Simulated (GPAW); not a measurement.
# Energy-loss spectra of ZrSe2 at finite momentum

What would EELS show for ZrSe2 at finite q? The cell comes from an older database entry, whose edges can differ from later determinations, mostly by under a per cent.

Program: GPAW 26.7.0. Level of theory: DFT, PBE, plane-wave PAW (GPAW data sets), scalar-relativistic, RPA, finite momentum transfer. Results are calculated unless marked as measured.

The database entry behind the starting cell differs from later determinations by our own check (c about 0.8 % long), so it need not match the best structure at ambient conditions.

## Step 1: Starting point

The structure is trigonal, space group P-3m1 (No. 164). Conventional cell: a = 3.798 Å, b = 3.798 Å, c = 6.192 Å, α = 90.00°, β = 90.00°, γ = 120.00°. Nearest to Zr lie 6 Se at 2.68 Å. Nearest to Se lie 3 Zr at 2.68 Å. Farther neighbours and most contacts between anions are not listed.

## Step 2: Ground state

The self-consistent density comes first; it also tells whether there is a gap, which decides the occupations and the need for a Drude term.

This step: DFT, PBE, plane-wave PAW (GPAW data sets), scalar-relativistic, ground state (GPAW 26.7.0).

gs.py reads:

```python
from ase import Atoms
from ase.dft.bandgap import bandgap
from gpaw import GPAW, PW, FermiDirac

atoms = Atoms(['Zr', 'Se', 'Se'],
              cell=[[3.798000000015, 0.000000000000, 0.000000000000],
                    [-1.899000000008, 3.289164483587, 0.000000000000],
                    [0.000000000000, 0.000000000000, 6.192000000000]],
              scaled_positions=[[0.000000000000, 0.000000000000, 0.000000000000],
                                [0.666666666667, 0.333333333333, 0.750000000000],
                                [0.333333333333, 0.666666666667, 0.250000000000]],
              pbc=[True, True, True])
atoms.calc = GPAW(mode=PW(450), xc='PBE', kpts={'size': (9, 9, 4), 'gamma': True},
                  occupations=FermiDirac(0.05), maxiter=150, txt='gs.txt')
print('energy (eV)', atoms.get_potential_energy())
print('Fermi level (eV)', atoms.calc.get_fermi_level())
print('valence electrons', atoms.calc.get_number_of_electrons())
print('gap (eV)', bandgap(atoms.calc, output=None)[0])
print('direct gap (eV)', bandgap(atoms.calc, direct=True, output=None)[0])
atoms.calc.write('gs.gpw')
```

On the command line:

```sh
OMP_NUM_THREADS=1 python gs.py
```

Numbers of over 12 decimals in the logs are rounded to 6 here.

Output:

```text
__  _  _
 | _ |_)|_||  |
 |__||  | ||/\| - 26.7.0

Versions:
  Python: 3.12.14
  ASE:    3.29.0
  Numpy:  2.5.5
  Scipy:  1.18.1
  Libxc:  7.0.0

Input parameters:
  mode=PW(ecut=450.000000),
  kpts=MonkhorstPack(size=(9, 9, 4), gamma=True),
  maxiter=150,
  occupations=Occupations(name='fermi-dirac', width=0.05, fixmagmom=False),
  xc=XC(name='PBE')

Diagonalizing LCAO Hamiltonian
Converting LCAO to pw mode

[...]
|         17 |        10.383 |     0.000 |
|         18 |        10.688 |     0.000 |

Gap: 0.413 eV
Transition (v -> c):
  (s=0, k=0, n=11, [0.00, 0.00, 0.00]) -> (s=0, k=35, n=12, [0.44, 0.00, 0.50])
Direct/indirect transitions are different
Direct gap: 1.054 eV
Transition at: (s=0, k=0, n=11, [0.00, 0.00, 0.00])

--- standard output ---
energy (eV) -18.418284
Fermi level (eV) 5.816786
valence electrons 24.0
gap (eV) 0.412542
direct gap (eV) 1.053531
[key lines of the parts left out:]
Converged in 10 steps
Free energy:     -18.418478
dipole moment: (-6.927860, -11.999406, -22.589421)  # |e|*Ang
```

Run time: 17 s. Hardware: 1 thread of Arm Neoverse V2, shared host; peak memory 0.17 GiB.

Read-outs, printed or worked out from the files:

* energy: -18.42 eV
* Fermi energy: 5.817 eV
* gap on the k-mesh: 0.4125 eV
* direct gap on the mesh: 1.054 eV
* electrons: 24

There is a gap, 0.41 eV on this mesh (points off the mesh can give less).

## Step 3: Bands for the response

The response needs many more empty bands than the density does.

This step: DFT, PBE, plane-wave PAW (GPAW data sets), scalar-relativistic, bands at fixed density (GPAW 26.7.0).

nscf.py reads:

```python
from ase.dft.bandgap import bandgap
from gpaw import GPAW, FermiDirac

calc = GPAW('gs.gpw').fixed_density(kpts={'size': (12, 12, 6), 'gamma': True}, nbands=56, convergence={'bands': 50},
                                    occupations=FermiDirac(0.001), txt='nscf.txt')
print('gap (eV)', bandgap(calc, output=None)[0])
print('direct gap (eV)', bandgap(calc, direct=True, output=None)[0])
print('top band over the Fermi level (eV)', min(calc.get_eigenvalues(kpt=k)[49] for k in range(len(calc.get_ibz_k_points()))) - calc.get_fermi_level())
calc.write('full.gpw', mode='all')
```

On the command line:

```sh
OMP_NUM_THREADS=1 python nscf.py
```

Output:

```text
Diagonalizing LCAO Hamiltonian
Converting LCAO to pw mode
convergence criteria:
- Maximum integral of absolute [eigenst]ate change: 4e-08 eV^2 / valence electron
maximum number of iterations: 150

SCF iterations
|iter     |      energy | eigst |  dens |
|iter:   1||             | +3.57 |       |
|iter:   2||             | +2.30 |       |
|iter:   3||             | +1.28 |       |
[...]
|iter:  12||             | -6.83 |       |
|iter:  13||             | -7.33 |       |
|iter:  14||             | -7.55c|       |
SCF steps: 14
  __  _  _
 | _ |_)|_||  |
 |__||  | ||/\| - 26.7.0

Versions:
  Python: 3.12.14
  ASE:    3.29.0
  Numpy:  2.5.5
  Scipy:  1.18.1
  Libxc:  7.0.0

Input parameters:
  mode=PW(ecut=450.000000),
  convergence={'bands': 50},
  gpts=array([20, 20, 32]),
  kpts=MonkhorstPack(size=(12, 12, 6), gamma=True),
  maxiter=150,
  nbands=56,
  occupations=Occupations(name='fermi-dirac', width=0.001, fixmagmom=False),
  parallel={},
  xc=XC(name='PBE')

--- standard output ---
gap (eV) 0.375527
direct gap (eV) 1.053531
top band over the Fermi level (eV) 28.342926
```

Wall time 2.5 min (1 thread); peak memory 0.34 GiB.

This step gave:

- gap on the k-mesh: 0.3755 eV

## Step 4: Loss at finite momentum

At finite momentum transfer the loss function −Im 1/ε shows plasmons and single-particle transitions.

This step: DFT, PBE, plane-wave PAW (GPAW data sets), scalar-relativistic, RPA, finite momentum transfer (GPAW 26.7.0).

eels.py reads:

```python
import numpy as np
from gpaw.response.df import DielectricFunction

df = DielectricFunction('full.gpw', frequencies={'type': 'nonlinear', 'domega0': 0.03, 'omega2': 8},
                        ecut=50,
                        eta=0.1,
                        nbands=50,
                        txt='df.txt')
for i, q_c in enumerate([[0.0833333333, 0.0833333333, 0.0000000000], [0.1666666667, 0.1666666667, 0.0000000000], [0.3333333333, 0.3333333333, 0.0000000000], [0.5000000000, 0.5000000000, 0.0000000000]]):
    df.get_eels_spectrum(xc='RPA', q_c=np.array(q_c), filename=f'eels_{i}.csv')
```

On the command line:

```sh
OMP_NUM_THREADS=1 python eels.py
```

Output:

```text
Using integrator: PointIntegrator
NonLinearFrequencyDescriptor(from 0.000 to 81.130 eV, 521 points)
Nonperiodic BCs:  [False False False]
Using integrator: PointIntegrator
NonLinearFrequencyDescriptor(from 0.000 to 81.130 eV, 521 points)
Nonperiodic BCs:  [False False False]

Calculating chi0 body with:
    Ground state adapter containing:
    Number of spins: 1
    Number of kpoints: 864
    Number of irreducible kpoints: 100
    Number of completely occupied states: 12
    Number of partially occupied states: 12

    Linear response parametrization:
    q_c: [0.0833333333, 0.0833333333, 0.0]
    Number of frequency points: 521
    Planewave cutoff: 50.0
    Number of bands: 50
    Number of planewaves: 63
    Broadening (eta): 0.1

Integrating chi0 body.

Symmetries of q_c:
    Direct symmetries (Uq -> q): 2
    Indirect symmetries (TUq -> q): 0
In total 2 allowed symmetries.

444 groups of equivalent kpoints. 48.611111% reduction.

Integral kind: spectral function
```

The job ended after 93 s (1 thread; peak memory 0.38 GiB).

Read-outs, printed or worked out from the files:

| Quantity | Value |
| --- | --- |
| centre of weight of the strongest loss peak in the window | 19.13 eV |

The loss function −Im 1/ε(q,E) has structure finer than the step of the table below, so its rows give means over 1 eV, whole bins alone (the curve runs from 0 to 28.2 eV). Peaks (eV: height): q = 0.28 Å⁻¹ 19.2: 1.97; q = 0.55 Å⁻¹ 20.1: 1.66; q = 1.10 Å⁻¹ 24.0: 1.17; q = 1.65 Å⁻¹ 25.9: 0.666.

The momentum lies along (0.50, 0.87, 0.00); shown as far as the bands summed reach, 28 eV; sum at mesh points, not converged in k. Table of loss function −Im 1/ε(q,E) by energy loss; means over each step:

| energy loss (eV) | q = 0.28 Å⁻¹ | q = 0.55 Å⁻¹ | q = 1.10 Å⁻¹ | q = 1.65 Å⁻¹ |
| --- | --- | --- | --- | --- |
| 1 | 0.00553 | 0.00718 | 0.00684 | 0.00263 |
| 2 | 0.0345 | 0.0326 | 0.0313 | 0.0179 |
| 3 | 0.103 | 0.0589 | 0.0513 | 0.0341 |
| 4 | 0.0987 | 0.0945 | 0.0881 | 0.0613 |
| 5 | 0.0939 | 0.103 | 0.0989 | 0.0916 |
| 6 | 0.141 | 0.153 | 0.0955 | 0.0998 |
| 7 | 0.213 | 0.184 | 0.114 | 0.0839 |
| 8 | 0.273 | 0.233 | 0.111 | 0.0824 |
| 9 | 0.313 | 0.331 | 0.222 | 0.127 |
| 10 | 0.385 | 0.353 | 0.281 | 0.159 |
| 11 | 0.512 | 0.390 | 0.304 | 0.172 |
| 12 | 0.557 | 0.442 | 0.348 | 0.184 |
| 13 | 0.619 | 0.556 | 0.382 | 0.219 |
| 14 | 0.808 | 0.763 | 0.458 | 0.278 |
| 15 | 0.781 | 0.772 | 0.565 | 0.311 |
| 16 | 1.18 | 1.03 | 0.604 | 0.325 |
| 17 | 1.50 | 1.17 | 0.670 | 0.418 |
| 18 | 1.82 | 1.30 | 0.658 | 0.426 |
| 19 | 1.92 | 1.47 | 0.733 | 0.422 |
| 20 | 1.73 | 1.64 | 0.842 | 0.422 |
| 21 | 1.59 | 1.56 | 0.842 | 0.475 |
| 22 | 1.27 | 1.38 | 0.956 | 0.493 |
| 23 | 0.990 | 1.15 | 1.07 | 0.525 |
| 24 | 0.707 | 0.910 | 1.10 | 0.559 |
| 25 | 0.574 | 0.743 | 1.10 | 0.628 |
| 26 | 0.476 | 0.584 | 0.967 | 0.654 |
| 27 | 0.383 | 0.458 | 0.768 | 0.605 |

## Step 5: Loss with ALDA

ALDA on top of RPA lets exchange and correlation respond too.

This step: DFT, PBE, plane-wave PAW (GPAW data sets), scalar-relativistic, linear-response TDDFT with the ALDA kernel, finite momentum transfer (GPAW 26.7.0).

eels.py reads:

```python
import numpy as np
from gpaw.response.df import DielectricFunction

df = DielectricFunction('full.gpw', frequencies={'type': 'nonlinear', 'domega0': 0.03, 'omega2': 8},
                        ecut=50,
                        eta=0.1,
                        nbands=50,
                        txt='df.txt')
for i, q_c in enumerate([[0.0000000000, 0.2500000000, 0.0000000000], [0.0000000000, 0.5000000000, 0.0000000000]]):
    df.get_eels_spectrum(xc='ALDA', q_c=np.array(q_c), filename=f'eels_{i}.csv')
```

On the command line:

```sh
OMP_NUM_THREADS=1 python eels.py
```

Output:

```text
Using integrator: PointIntegrator
NonLinearFrequencyDescriptor(from 0.000 to 81.130 eV, 521 points)
Nonperiodic BCs:  [False False False]
Using integrator: PointIntegrator
NonLinearFrequencyDescriptor(from 0.000 to 81.130 eV, 521 points)
Nonperiodic BCs:  [False False False]

Calculating chi0 body with:
    Ground state adapter containing:
    Number of spins: 1
    Number of kpoints: 864
    Number of irreducible kpoints: 100
    Number of completely occupied states: 12
    Number of partially occupied states: 12

    Linear response parametrization:
    q_c: [0.0, 0.25, 0.0]
    Number of frequency points: 521
    Planewave cutoff: 50.0
    Number of bands: 50
    Number of planewaves: 64
    Broadening (eta): 0.1

Integrating chi0 body.

Symmetries of q_c:
    Direct symmetries (Uq -> q): 2
    Indirect symmetries (TUq -> q): 0
In total 2 allowed symmetries.

468 groups of equivalent kpoints. 45.833333% reduction.

Integral kind: spectral function
```

The job ended after 57 s (1 thread; peak memory 0.8 GiB).

Numbers from this step:

- centre of weight of the strongest loss peak in the window: 19.72 eV

The momentum lies along (0.00, 1.00, 0.00); shown as far as the bands summed reach, 28 eV; sum at mesh points, not converged in k. Loss function −Im 1/ε(q,E) against energy loss; read off at these points:

| energy loss (eV) | q = 0.48 Å⁻¹ | q = 0.96 Å⁻¹ |
| --- | --- | --- |
| 0.0 | 0 | 0 |
| 1.0 | 0.00512 | 0.00622 |
| 2.0 | 0.0204 | 0.0165 |
| 3.0 | 0.0624 | 0.0361 |
| 4.0 | 0.118 | 0.110 |
| 5.0 | 0.0970 | 0.104 |
| 6.0 | 0.141 | 0.157 |
| 7.0 | 0.209 | 0.205 |
| 8.0 | 0.249 | 0.225 |
| 9.0 | 0.355 | 0.337 |
| 10.0 | 0.364 | 0.301 |
| 11.0 | 0.427 | 0.316 |
| 12.0 | 0.454 | 0.361 |
| 13.0 | 0.558 | 0.468 |
| 14.0 | 0.778 | 0.619 |
| 15.0 | 0.724 | 0.663 |
| 16.0 | 1.01 | 0.609 |
| 17.0 | 1.23 | 0.766 |
| 18.0 | 1.59 | 0.916 |
| 19.0 | 1.75 | 1.04 |
| 20.0 | 1.79 | 1.18 |
| 20.2 | 1.85 | 1.21 |
| 21.0 | 1.74 | 1.17 |
| 22.0 | 1.42 | 1.33 |
| 22.2 | 1.30 | 1.34 |
| 23.0 | 1.13 | 1.19 |
| 24.0 | 0.824 | 1.20 |
| 25.0 | 0.680 | 1.07 |
| 26.0 | 0.495 | 0.793 |
| 27.0 | 0.391 | 0.593 |
| 28.0 | 0.320 | 0.458 |

The loss function −Im 1/ε(q,E) (q = 0.48 Å⁻¹) has its highest peak at 20.2 eV.

## Step 6: Outcome

| Item | Value |
| --- | --- |
| centre of weight of the strongest loss peak in the window (loss at finite momentum, q = 0.28 per Å) | 19.1 eV |
| centre of weight of the strongest loss peak in the window (loss with ALDA, q = 0.48 per Å) | 19.7 eV |

What this shows: At q = 0.28 Å⁻¹ the loss function has distinct maxima near 16.6 eV, 18.2 eV, 19.2 eV and 20.4 eV. Heights and fine structure depend on the k-mesh and the broadening typed. The window ends at 28 eV, and stronger loss can lie above it. Excitons are missing, and the PBE gap sets the onset of loss too low as a rule.

[Machine, clock and banner lines and Python warnings are left out of the logs.]

[Logs are printed without paths, hosts, clocks, repeated set-up lines and the standing remarks that a program may print on its own settings, such as how far it seeks lower states.]

[Hosts, paths, dates, database ids (printed as entryN), source tags and the programs' standing remarks are cut or masked in the printed files.]
